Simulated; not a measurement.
**The substitutional impurity Na_Sr in SrO (Fm-3m) at charge 0**

Aim: the structure, spin and electronic states of Na_Sr in SrO (Fm-3m) with charge 0. The model is a cell of 54 host atoms with 1 Sr taken out and 1 Na put in.

Main program and level: unnamed code; plane-wave PAW DFT, r2SCAN; relaxation and single points of a defect supercell.

## (1) Set-up

The cell holds 54 atoms: 26 Sr, 27 O and 1 Na. Its edges and angles: a = 10.947 Å, b = 10.947 Å, c = 10.947 Å, α = 60.0°, β = 60.0°, γ = 60.0°. It derives from SrO (space group Fm-3m). Nearest the centre at fractional (0.500, 0.500, 0.500): Na27 at 0.00 Å, O30 at 2.58 Å, O36 at 2.58 Å, O52 at 2.58 Å, O48 at 2.58 Å, O46 at 2.58 Å, O34 at 2.58 Å, Sr11 at 3.65 Å.

Coordinates:

```xyz
54
Lattice="0.0000 7.7404 7.7404 7.7404 0.0000 7.7404 7.7404 7.7404 0.0000" Properties=species:S:1:pos:R:3 pbc="T T T"
Sr    2.5801    2.5801    2.5801
O     0.0000    0.0000    0.0000
Sr    5.1603    5.1603    2.5801
O     2.5801    2.5801    0.0000
Sr    7.7404    7.7404    2.5801
O     5.1603    5.1603    0.0000
Sr    5.1603    2.5801    5.1603
O     2.5801    0.0000    2.5801
Sr    7.7404    5.1603    5.1603
O     5.1603    2.5801    2.5801
Sr   10.3205    7.7404    5.1603
O     7.7404    5.1603    2.5801
Sr    7.7404    2.5801    7.7404
O     5.1603    0.0000    5.1603
Sr   10.3205    5.1603    7.7404
O     7.7404    2.5801    5.1603
Sr   12.9007    7.7404    7.7404
O    10.3205    5.1603    5.1603
Sr    2.5801    5.1603    5.1603
O     0.0000    2.5801    2.5801
Sr    5.1603    7.7404    5.1603
O     2.5801    5.1603    2.5801
Sr    7.7404   10.3205    5.1603
O     5.1603    7.7404    2.5801
Sr    5.1603    5.1603    7.7404
O     2.5801    2.5801    5.1603
Na    7.7404    7.7404    7.7404
O     5.1603    5.1603    5.1603
Sr   10.3205   10.3205    7.7404
O     7.7404    7.7404    5.1603
Sr    7.7404    5.1603   10.3205
O     5.1603    2.5801    7.7404
Sr   10.3205    7.7404   10.3205
O     7.7404    5.1603    7.7404
Sr   12.9007   10.3205   10.3205
O    10.3205    7.7404    7.7404
Sr    2.5801    7.7404    7.7404
O     0.0000    5.1603    5.1603
Sr    5.1603   10.3205    7.7404
O     2.5801    7.7404    5.1603
Sr    7.7404   12.9007    7.7404
O     5.1603   10.3205    5.1603
Sr    5.1603    7.7404   10.3205
O     2.5801    5.1603    7.7404
Sr    7.7404   10.3205   10.3205
O     5.1603    7.7404    7.7404
Sr   10.3205   12.9007   10.3205
O     7.7404   10.3205    7.7404
Sr    7.7404    7.7404   12.9007
O     5.1603    5.1603   10.3205
Sr   10.3205   10.3205   12.9007
O     7.7404    7.7404   10.3205
Sr   12.9007   12.9007   12.9007
O    10.3205   10.3205   10.3205
```

Screening for the image-charge correction: ε∞ = 3.86, ε0 = 21.43, computed on the host (DFPT, PBEsol, on the r2SCAN cell), and a cell off the functional's own equilibrium shifts the ionic part.

The cell's shortest repeat is 10.9 Å.

The run is spin-polarised, with the moment locked to 1 μB.

## (2) Relaxation, r2SCAN

Random displacements of about 0.05 Å break the site symmetry at the start, so that the relaxation can reach a distorted minimum if there is one. Forces are taken at one point at (¼, ¼, ¼). The electron count is odd, so at least one spin is unpaired; this run locks the moment at 1 μB.

q0_M1.relax/input.yaml

```yaml
crystal:
  lattice:
    - [0.0, 2.58013597, 2.58013597]
    - [2.58013597, 0.0, 2.58013597]
    - [2.58013597, 2.58013597, 0.0]
  atoms:
    - { symbol: Sr, position: [0.5, 0.5, 0.5] }
    - { symbol: O, position: [0.0, 0.0, 0.0] }
  supercell: [3, 3, 3]
  defects: [{ substitution: { at: 26, symbol: Na } }]
basis:
  ecutwfc: 500
  xc_grid: 2
hamiltonian:
  xc: r2scan
  pseudopotentials: { kind: paw, paw: { folder: soft_1 } }
kpoints:
  mp_grid: { grid: [1, 1, 1], shift: [0.25, 0.25, 0.25] }
magnetization:
  spin_polarized: true
  initial_magnetization: 1
  spin_locking: { lock_magnetization: hard }
scf:
  occupations: { method: fixed }
  max_iter: 60
output:
  forces: true
  charged_corrections: { epsilon: 3.86, static_epsilon: 21.43 }
relax:
  f_tol: 0.02
  max_steps: 80
  random_displacement: { amplitude: 0.05, seed: 5615 }
checkpoint:
  write: "../q0_M1.relax.run"
  compress: false
  write_wavefunctions: true
  write_every: 100000
```

Started as:

```bash
dft run input.yaml --threads 4 --pin off --max-ram 15073MiB --backend cpu --events-out ev --progress --plain --runs-dir out
```

Numbers of over 12 decimals in the logs are rounded to 6 here.

The log of the run:

```text
[... repeated set-up lines and file paths are left out, and long positions are rounded to six places ...]
Warning: This run holds its total moment fixed (magnetization.spin_locking.lock_magnetization: hard) and mixes its density by anderson or broyden (scf.mixing.algorithm, typed or taken by auto). [...]
Engine: dft, aarch64-unknown-linux-gnu
Pseudopotentials: kind: paw
Pseudopotential: Sr, paw, valence charge 10, recommended cutoff 500 eV (meta_gga), soft_1/Sr.paw
Pseudopotential: O, paw, valence charge 6, recommended cutoff 500 eV (meta_gga), soft_1/O.paw
Pseudopotential: Na, paw, valence charge 9, recommended cutoff 500 eV (meta_gga), soft_1/Na.paw
Functional definition: r2SCAN
  parameter k0 = 0.174
  parameter k1 = 0.065
  parameter a1 = 4.9479
  exchange = r2scan_x(k0 = k0, k1 = k1, a1 = a1)
  correlation = r2scan_c
Crystal: 54 atoms, lattice volume = 927.516 Å³
Basis set: ecut = 500 eV, 23505 PW (Γ), exchange–correlation on 160×160×160 points (8 copies of the dense FFT grid, shifted against one another)
Bands: 270, of which v1, the nominal top of the filled ones, is band 216 counted from 1 (215 counted from 0)
Symmetry: 1 space group operations
k-points: 1
Non-local potential: Sr, projectors of the file, l = 0: 3, l = 1: 2, l = 2: 2
Non-local potential: O, projectors of the file, l = 0: 2, l = 1: 2, l = 2: 1
Non-local potential: Na, projectors of the file, l = 0: 3, l = 1: 2, l = 2: 1
PAW form: soft (Blöchl's): semilocal exchange-correlation on the pseudo side does not see the compensation charge
PAW frozen core: Sr, regenerated for the run's functional (the file was generated under x = pbe(κ = 0.804, μ = 0.219515), c = pbe(β = 0.066725))
PAW frozen core: O, regenerated for the run's functional (the file was generated under x = pbe(κ = 0.804, μ = 0.219515), c = pbe(β = 0.066725))
PAW frozen core: Na, regenerated for the run's functional (the file was generated under x = pbe(κ = 0.804, μ = 0.219515), c = pbe(β = 0.066725))
PAW one-centre angular grid: Sr, 302 points (default); XC on 160 Gauss nodes
PAW one-centre angular grid: O, 302 points (default); XC on 160 Gauss nodes
PAW one-centre angular grid: Na, 302 points (default); XC on 317 of its mesh's 2451 points in the sphere
Initial density: superposition of atomic densities (chi_scale 0.1, normalization cell, long waves kept (reshape's long-wave potential 0.10 eV rms))
Starting moments: Σ|m| = 1 μB on 54 of 54 sites
Initial wavefunctions: pseudopotential atomic-orbital guess
Functional: x = r2scan, c = r2scan; τ floored in thin density (d = 2e-4 eV/Å³)
SCF iter   1: F=—  HF=-109360.572783 eV  |F-HF|=—  |Δ(HF+E_count)|=         —  Δρ=4.06e-2 (↑3.68e-2 ↓4.06e-2)  dr2=4.52e1  dr2_τ=4.97e-1  dr2_m=3.28e-1  M=1.000 μB ∫|m|=1.096 μB  β_m=1.20  ethr=3.10e-3  ⟨swp⟩=18.0  Hψ=3128  notcnv=0  defer=103
preconditioner: auto → Resta (q_TF=auto, 2.401 Å⁻¹)  ε∞=3.1  [insulator: Δε(μ)=0.144 eV  Ē_g=16.024 eV  n_scr=180 (ndim 8)  ℏωp=23.5 eV  f_vac=0.000  ε∞_Penn≈3.1]
spin=Collinear: Resta preconditioning applied to the charge; magnetization (m = ρ↑ − ρ↓) channel mixes plain (no charge-response kernel on spin).
SCF iter   2: F=—  HF=-109357.432586 eV  |F-HF|=—  |Δ(HF+E_count)|=    3.14e0  Δρ=1.63e-2 (↑1.63e-2 ↓1.63e-2)  dr2=1.02e1  dr2_τ=1.83e-1  dr2_m=8.15e-3  M=1.000 μB ∫|m|=1.176 μB  β_m=1.20  ethr=3.10e-3  ⟨swp⟩=3.0  Hψ=1067  notcnv=0  defer=100  κ⁻¹=1.0e0(r=1)
SCF iter   3: F=—  HF=-109357.935957 eV  |F-HF|=—  |Δ(HF+E_count)|=   5.03e-1  Δρ=1.51e-2 (↑1.03e-2 ↓1.51e-2)  dr2=6.14e0  dr2_τ=6.57e-2  dr2_m=2.65e-1  M=1.000 μB ∫|m|=1.253 μB  β_m=1.20  ethr=2.36e-3  ⟨swp⟩=2.0  Hψ=528  notcnv=0  defer=102  κ⁻¹=1.0e-1(r=2)
SCF iter   4: F=—  HF=-109358.504443 eV  |F-HF|=—  |Δ(HF+E_count)|=   5.68e-1  Δρ=8.80e-3 (↑8.35e-3 ↓8.80e-3)  dr2=3.10e0  dr2_τ=2.78e-2  dr2_m=2.74e-2  M=1.000 μB ∫|m|=1.253 μB  β_m=1.20  ethr=1.42e-3  ⟨swp⟩=2.0  Hψ=701  notcnv=0  defer=103  κ⁻¹=4.4e-2(r=3)
SCF iter   5: F=—  HF=-109359.325112 eV  |F-HF|=—  |Δ(HF+E_count)|=   8.21e-1  Δρ=2.05e-2 (↑4.78e-3 ↓2.05e-2)  dr2=6.18e0  dr2_τ=1.08e-1  dr2_m=7.83e-1  M=1.000 μB ∫|m|=1.451 μB  β_m=1.20  ethr=7.19e-4  ⟨swp⟩=5.5  Hψ=696  notcnv=0  defer=103  κ⁻¹=3.4e-2(r=4)
SCF iter   6: F=—  HF=-109359.287673 eV  |F-HF|=—  |Δ(HF+E_count)|=   3.74e-2  Δρ=1.63e-2 (↑4.64e-3 ↓1.63e-2)  dr2=4.49e0  dr2_τ=6.50e-2  dr2_m=4.58e-1  M=1.000 μB ∫|m|=1.409 μB  β_m=1.20  ethr=7.19e-4  ⟨swp⟩=2.0  Hψ=831  notcnv=0  defer=103  κ⁻¹=4.2e-3(r=5)
SCF iter   7: F=—  HF=-109359.143795 eV  |F-HF|=—  |Δ(HF+E_count)|=   1.44e-1  Δρ=1.13e-2 (↑3.42e-3 ↓1.13e-2)  dr2=1.69e0  dr2_τ=3.07e-2  dr2_m=3.21e-1  M=1.000 μB ∫|m|=1.314 μB  β_m=1.20  ethr=7.19e-4  ⟨swp⟩=5.0  Hψ=876  notcnv=0  defer=104  κ⁻¹=2.4e-3(r=6)
SCF iter   8: F=—  HF=-109359.199115 eV  |F-HF|=—  |Δ(HF+E_count)|=   5.53e-2  Δρ=7.97e-3 (↑2.53e-3 ↓7.97e-3)  dr2=8.34e-1  dr2_τ=1.56e-2  dr2_m=1.57e-1  M=1.000 μB ∫|m|=1.272 μB  β_m=1.20  ethr=3.91e-4  ⟨swp⟩=2.0  Hψ=511  notcnv=0  defer=104  κ⁻¹=2.3e-3(r=7)
SCF iter   9: F=—  HF=-109359.241202 eV  |F-HF|=—  |Δ(HF+E_count)|=   4.21e-2  Δρ=5.64e-3 (↑1.69e-3 ↓5.64e-3)  dr2=4.83e-1  dr2_τ=6.62e-3  dr2_m=6.38e-2  M=1.000 μB ∫|m|=1.254 μB  β_m=1.20  ethr=1.93e-4  ⟨swp⟩=3.0  Hψ=786  notcnv=0  defer=105  κ⁻¹=1.2e-3(r=8)
SCF iter  10: F=—  HF=-109359.237404 eV  |F-HF|=—  |Δ(HF+E_count)|=   3.80e-3  Δρ=4.48e-3 (↑1.42e-3 ↓4.48e-3)  dr2=3.14e-1  dr2_τ=4.39e-3  dr2_m=4.01e-2  M=1.000 μB ∫|m|=1.245 μB  β_m=1.20  ethr=1.12e-4  ⟨swp⟩=3.5  Hψ=515  notcnv=0  defer=105  κ⁻¹=1.3e-3(r=8)
SCF iter  11: F=—  HF=-109359.238067 eV  |F-HF|=—  |Δ(HF+E_count)|=   6.62e-4  Δρ=2.51e-3 (↑9.01e-4 ↓2.51e-3)  dr2=1.07e-1  dr2_τ=1.52e-3  dr2_m=1.18e-2  M=1.000 μB ∫|m|=1.235 μB  β_m=1.20  ethr=7.29e-5  ⟨swp⟩=4.0  Hψ=525  notcnv=0  defer=105  κ⁻¹=2.9e-4(r=8)
SCF iter  12: F=—  HF=-109359.239305 eV  |F-HF|=—  |Δ(HF+E_count)|=   1.24e-3  Δρ=1.18e-3 (↑4.77e-4 ↓1.18e-3)  dr2=2.32e-2  dr2_τ=3.54e-4  dr2_m=2.47e-3  M=1.000 μB ∫|m|=1.232 μB  β_m=1.20  ethr=2.48e-5  ⟨swp⟩=4.0  Hψ=494  notcnv=0  defer=105  κ⁻¹=2.0e-4(r=8)
SCF iter  13: F=—  HF=-109359.240963 eV  |F-HF|=—  |Δ(HF+E_count)|=   1.66e-3  Δρ=8.82e-4 (↑2.41e-4 ↓8.82e-4)  dr2=1.07e-2  dr2_τ=1.51e-4  dr2_m=1.43e-3  M=1.000 μB ∫|m|=1.236 μB  β_m=1.20  ethr=5.38e-6  ⟨swp⟩=5.5  Hψ=646  notcnv=0  defer=105  κ⁻¹=1.1e-4(r=8)
SCF iter  14: F=—  HF=-109359.241079 eV  |F-HF|=—  |Δ(HF+E_count)|=   1.16e-4  Δρ=4.62e-4 (↑2.34e-4 ↓4.62e-4)  dr2=2.64e-3  dr2_τ=4.14e-5  dr2_m=2.87e-4  M=1.000 μB ∫|m|=1.234 μB  β_m=1.20  ethr=2.48e-6  ⟨swp⟩=2.0  Hψ=467  notcnv=0  defer=105  κ⁻¹=9.0e-5(r=8)
[...]
relax step   7: F+E_penalty+E_count = -109359.85594075 eV  Δ(F+E_penalty+E_count) = -2.327e-5 eV  max|allowed force component| = 2.233e-3 eV/Å  Δτ_max = 0.0022 Å  (9 SCF iters, accepted)
SCF iter   1: F=—  HF=-109359.855934 eV  |F-HF|=—  |Δ(HF+E_count)|=         —  Δρ=2.71e-5 (↑1.11e-5 ↓2.71e-5)  dr2=1.44e-5  dr2_τ=1.07e-5  dr2_m=1.12e-6  M=1.000 μB ∫|m|=1.258 μB  β_m=1.20  ethr=2.02e-8  ⟨swp⟩=4.0  Hψ=1167  notcnv=0  defer=96
SCF iter   2: F=—  HF=-109359.855946 eV  |F-HF|=—  |Δ(HF+E_count)|=   1.15e-5  Δρ=1.29e-5 (↑9.36e-6 ↓1.29e-5)  dr2=2.61e-6  dr2_τ=1.11e-7  dr2_m=3.74e-7  M=1.000 μB ∫|m|=1.258 μB  β_m=1.20  ethr=3.34e-9  ⟨swp⟩=2.0  Hψ=1007  notcnv=0  defer=96  κ⁻¹=1.0e0(r=1)
SCF iter   3: F=—  HF=-109359.855946 eV  |F-HF|=—  |Δ(HF+E_count)|=   1.73e-7  Δρ=8.19e-6 (↑5.97e-6 ↓8.19e-6)  dr2=1.36e-6  dr2_τ=2.31e-8  dr2_m=5.27e-8  M=1.000 μB ∫|m|=1.258 μB  β_m=1.20  ethr=6.07e-10  ⟨swp⟩=2.0  Hψ=665  notcnv=0  defer=96  κ⁻¹=3.0e-2(r=2)
SCF iter   4: F=—  HF=-109359.855946 eV  |F-HF|=—  |Δ(HF+E_count)|=   3.50e-8  Δρ=9.32e-6 (↑3.68e-6 ↓9.32e-6)  dr2=1.35e-6  dr2_τ=2.87e-8  dr2_m=1.68e-7  M=1.000 μB ∫|m|=1.258 μB  β_m=1.20  ethr=3.15e-10  ⟨swp⟩=2.0  Hψ=712  notcnv=0  defer=96  κ⁻¹=2.3e-2(r=3)
SCF iter   5: F=—  HF=-109359.855946 eV  |F-HF|=—  |Δ(HF+E_count)|=   4.44e-8  Δρ=4.30e-6 (↑2.88e-6 ↓4.30e-6)  dr2=4.08e-7  dr2_τ=5.93e-9  dr2_m=1.85e-8  M=1.000 μB ∫|m|=1.258 μB  β_m=1.20  ethr=3.14e-10  ⟨swp⟩=1.5  Hψ=447  notcnv=0  defer=96  κ⁻¹=2.4e-3(r=4)
SCF iter   6: F=—  HF=-109359.855946 eV  |F-HF|=—  |Δ(HF+E_count)|=   1.29e-8  Δρ=2.17e-6 (↑1.16e-6 ↓2.17e-6)  dr2=7.55e-8  dr2_τ=1.13e-9  dr2_m=5.89e-9  M=1.000 μB ∫|m|=1.258 μB  β_m=1.20  ethr=2.32e-11  ⟨swp⟩=2.5  Hψ=1848  notcnv=0  κ⁻¹=2.6e-4(r=5)
SCF iter   7: F=—  HF=-109359.855946 eV  |F-HF|=—  |Δ(HF+E_count)|=  6.98e-10  Δρ=1.28e-6 (↑8.88e-7 ↓1.28e-6)  dr2=2.50e-8  dr2_τ=2.87e-10  dr2_m=9.66e-10  M=1.000 μB ∫|m|=1.258 μB  β_m=1.20  ethr=1.75e-11  ⟨swp⟩=3.0  Hψ=1140  notcnv=0  κ⁻¹=2.5e-4(r=6)
SCF iter   8: F=-109359.855946 eV  HF=-109359.855946 eV  |F-HF|=1.31e-10  |Δ(HF+E_count)|=   4.26e-9  Δρ=8.45e-7 (↑5.56e-7 ↓8.45e-7)  dr2=1.02e-8  dr2_τ=9.85e-11  dr2_m=4.07e-10  M=1.000 μB ∫|m|=1.258 μB  ethr=5.81e-12  ⟨swp⟩=3.0  Hψ=1356  notcnv=0
SCF 8 converged in 8 iterations: F = -109359.855946 eV  dr2 = 1.02e-8
relax step   8: F+E_penalty+E_count = -109359.85594581 eV  Δ(F+E_penalty+E_count) = -5.067e-6 eV  max|allowed force component| = 1.058e-3 eV/Å  Δτ_max = 0.0005 Å  (8 SCF iters, accepted)
NSCF: frozen V_eff on 1 k-points
the band table was solved once a step of the walk had ended and its energy, with any forces and stress, was formed, with the checks that follow a solve (2817 applications of the Hamiltonian). They found nothing against the state; [...]
iter 1 solved again at ethr=2.36e-12 eV; its pass at ethr=3.10e-3 eV (dr2=1.02e-8 eV) is discarded
SCF iter   1: F=—  HF=-109359.855946 eV  |F-HF|=—  |Δ(HF+E_count)|=         —  Δρ=8.46e-7 (↑5.56e-7 ↓8.46e-7)  dr2=1.02e-8  dr2_τ=9.91e-11  dr2_m=4.08e-10  M=1.000 μB ∫|m|=1.258 μB  β_m=1.20  ethr=2.36e-12  ⟨swp⟩=2.0  Hψ=1783  notcnv=0
SCF iter   2: F=-109359.855946 eV  HF=-109359.855946 eV  |F-HF|=1.16e-9  |Δ(HF+E_count)|=  8.00e-10  Δρ=6.70e-7 (↑4.67e-7 ↓6.70e-7)  dr2=5.85e-9  dr2_τ=4.76e-11  dr2_m=1.47e-10  M=1.000 μB ∫|m|=1.258 μB  ethr=2.36e-12  ⟨swp⟩=2.5  Hψ=988  notcnv=0
SCF 9 converged in 2 iterations: F = -109359.855946 eV  dr2 = 5.85e-9
NSCF: frozen V_eff on 1 k-points
the band table was solved once a step of the walk had ended and its energy, with any forces and stress, was formed, with the checks that follow a solve (1918 applications of the Hamiltonian). They found nothing against the state; [...]
SCF converged after 2 iterations
Stability not checked: this state was not tested for a lower state beside it, because the mixer in use, unlike msr1, does not test its closes by its own steps (another_mixer; see scf.mixing.algorithm and scf.lower_state_search)
Magnetization: 1.0000 μB (216.0000 up, 215.0000 down)
Absolute magnetization: 1.2562 μB (∫|ρ↑−ρ↓|, with the PAW one-centre terms)
Spin contamination: 0.0024 ħ² per cell (⟨S²⟩ above its minimum at these occupations)
Per-site moments (μB) at R_I (Å): [(-0.000777939, 1.064092), (0.100702, 1.064695), (-0.000804107, 1.063971), [... 51 left out ...]
Free energy (F): -109359.855946 eV
Harris-Foulkes:  -109359.855946 eV  (|F-HF|=1.16e-9)
Internal energy: -109359.855946 eV  (E = F + TS)
E sigma→0 (E₀):  -109359.855946 eV
Fermi energy:    7.196106 (↑ 7.155165, ↓ 7.196106) eV
--- Per-component energies (eV) ---
  E_band       = -2125.474858
  E_kinetic    = 10822.249766
  E_local      = -24866.168292  (includes V_loc(G=0)·N_el)
  E_nonlocal   = 7722.916273
  E_hartree    = 6770.264719
  E_xc         = -6293.987562
  E_vxc        = -7324.017780  (∫ρ·V_xc dr)
  E_paw        = -75244.891692  (= ΣΔE_a)
  E_vpaw       = -2444.211356  (= ΣTr[D̂ρ^β])
  E_aug_tail   = 0.007489  (compensation charges beyond the density's cutoff)
  E_vtau       = 423.219627  (kinetic-family band-sum trace: ∫τ·v_τ [+ j·A + Jᵃ·Aᵃ] dr)
  E_ewald      = -28265.561027
  E_core_change = -4.685619  (= ΣΔE_core)
  E_smearing   = -0.000000  (= −TS)
  E_closure    = 0.000000  (closes the sum)
  Σ components = -109359.855946   (vs F -109359.855946, Δ=0.00e0)
--- Forces (eV/Å), atoms counted from 1 ---
  atom   1  Sr    -0.00031509    -0.00059461     0.00000500
  atom   2  O     -0.00004696    -0.00003865     0.00013896
  [... 6 atoms left out ...]
  atom   9  Sr     0.00007861    -0.00081976     0.00062460
  [... 1 atom left out ...]
  atom  11  Sr     0.00027239    -0.00022804     0.00029391
  [... 3 atoms left out ...]
  atom  15  Sr     0.00009802    -0.00073474     0.00032517
  [... 11 atoms left out ...]
  atom  27  Na     0.00012846    -0.00012042     0.00035978
  [... 2 atoms left out ...]
  atom  30  O     -0.00011338    -0.00030610    -0.00074605
  [... 3 atoms left out ...]
  atom  34  O      0.00021140    -0.00009367    -0.00010132
  [... 1 atom left out ...]
  atom  36  O      0.00012427    -0.00011259     0.00010341
  [... 9 atoms left out ...]
  atom  46  O     -0.00012273    -0.00007937    -0.00018392
  [... 1 atom left out ...]
  atom  48  O     -0.00004589    -0.00004669     0.00009413
  [... 3 atoms left out ...]
  atom  52  O      0.00036210    -0.00001406     0.00051894
  [... 2 atoms left out ...]
  max |Σ_I F_I| component: 1.13e-2 eV/Å
--- Band table (eV) ---
  k-point 0 ↑: bands = ["-44.7600", "-26.0985", "-26.0474", "-26.0203", [... 262 left out ...] "15.3212", "15.3216", "15.3608", "15.3612"]
  k-point 0 ↓: bands = ["-44.7607", "-26.0995", "-26.0484", "-26.0214", [... 262 left out ...] "15.3285", "15.3311", "15.3611", "15.3668"]
--- Relaxed structure (8 steps of the walk, 7 accepted, 0 SCFs on fresh bases) ---
  F+E_penalty+E_count = -109359.85594581 eV   max|allowed force component| = 1.058e-3 eV/Å
  atoms:
    - { symbol: Sr, position: [0.166906, 0.166149, 0.167046] }
    - { symbol: O, position: [0.000172, -0.000510, 0.000306] }
    [... 6 atoms left out ...]
    - { symbol: Sr, position: [0.170355, 0.499531, 0.500142] }
    [... 1 atom left out ...]
    - { symbol: Sr, position: [0.170362, 0.499472, 0.830129] }
    [... 3 atoms left out ...]
    - { symbol: Sr, position: [0.170393, 0.829322, 0.500214] }
    [... 11 atoms left out ...]
    - { symbol: Na, position: [0.500183, 0.499498, 0.500311] }
    [... 2 atoms left out ...]
    - { symbol: O, position: [0.328306, 0.327512, 0.672009] }
    [... 3 atoms left out ...]
    - { symbol: O, position: [0.329172, 0.670442, 0.329287] }
    [... 1 atom left out ...]
    - { symbol: O, position: [0.328453, 0.671483, 0.672193] }
    [... 9 atoms left out ...]
    - { symbol: O, position: [0.671898, 0.327498, 0.328408] }
    [... 1 atom left out ...]
    - { symbol: O, position: [0.671175, 0.328545, 0.671307] }
    [... 3 atoms left out ...]
    - { symbol: O, position: [0.672052, 0.671467, 0.328588] }
    [... 2 atoms left out ...]
```

It took 7.8 min on 4 threads of Arm Neoverse V2, shared host; peak memory 3.8 GiB; 30 min of CPU time.

Relaxation path:

```csv
step,energy less that of the first step (eV),largest force component (eV/Å)
1,0.0000,0.7126
2,0.3514,1.0230
3,-0.5814,0.1594
4,-0.6121,0.0277
5,-0.6125,0.0139
6,-0.6126,0.0057
7,-0.6126,0.0022
8,-0.6126,0.0011
```

Relaxation step 2 was tried and not accepted.

The atoms that moved most (Å, from the sites as typed, ahead of the random displacement, the mean shift of all atoms taken out):

```csv
atom,dx,dy,dz,length
O36,0.082,0.001,0.002,0.082
O46,-0.082,-0.001,-0.002,0.082
O52,0.002,0.001,0.082,0.082
O30,-0.002,-0.001,-0.081,0.081
O34,0.000,-0.067,0.000,0.067
O48,0.001,0.067,0.001,0.067
Sr39,0.028,-0.027,0.000,0.039
Sr23,0.000,-0.027,0.028,0.039
```

The largest force component ends at 0.0011 eV/Å, within the tolerance of 0.02 eV/Å. The energy fell by 0.61 eV, counted from the randomly displaced start.

Neighbours of Na27 at the end:

```
atom  distance (Å)
 O48         2.647
 O34         2.647
 O52         2.661
 O30         2.662
 O36         2.662
 O46         2.662
Sr15         3.610
Sr31         3.610
Sr43         3.610
Sr11         3.610
Sr39         3.610
Sr23         3.610
Sr45         3.611
Sr29         3.611
Sr25         3.611
 Sr9         3.611
```

(Continued in part 2 of 2.)

[Logs are printed without paths, hosts, clocks, repeated set-up lines and the standing remarks that a program may print on its own settings, such as how far it seeks lower states.]

[Hosts, paths, dates, database ids (printed as entryN), source tags and the programs' standing remarks are cut or masked in the printed files.]

[A defect's name tells the site on which it was built; relaxed atoms can leave that site.]

[For some hosts the program warned that the k-mesh of the response run may be too coarse for force constants and the static dielectric constant; such warnings are not shown here.]
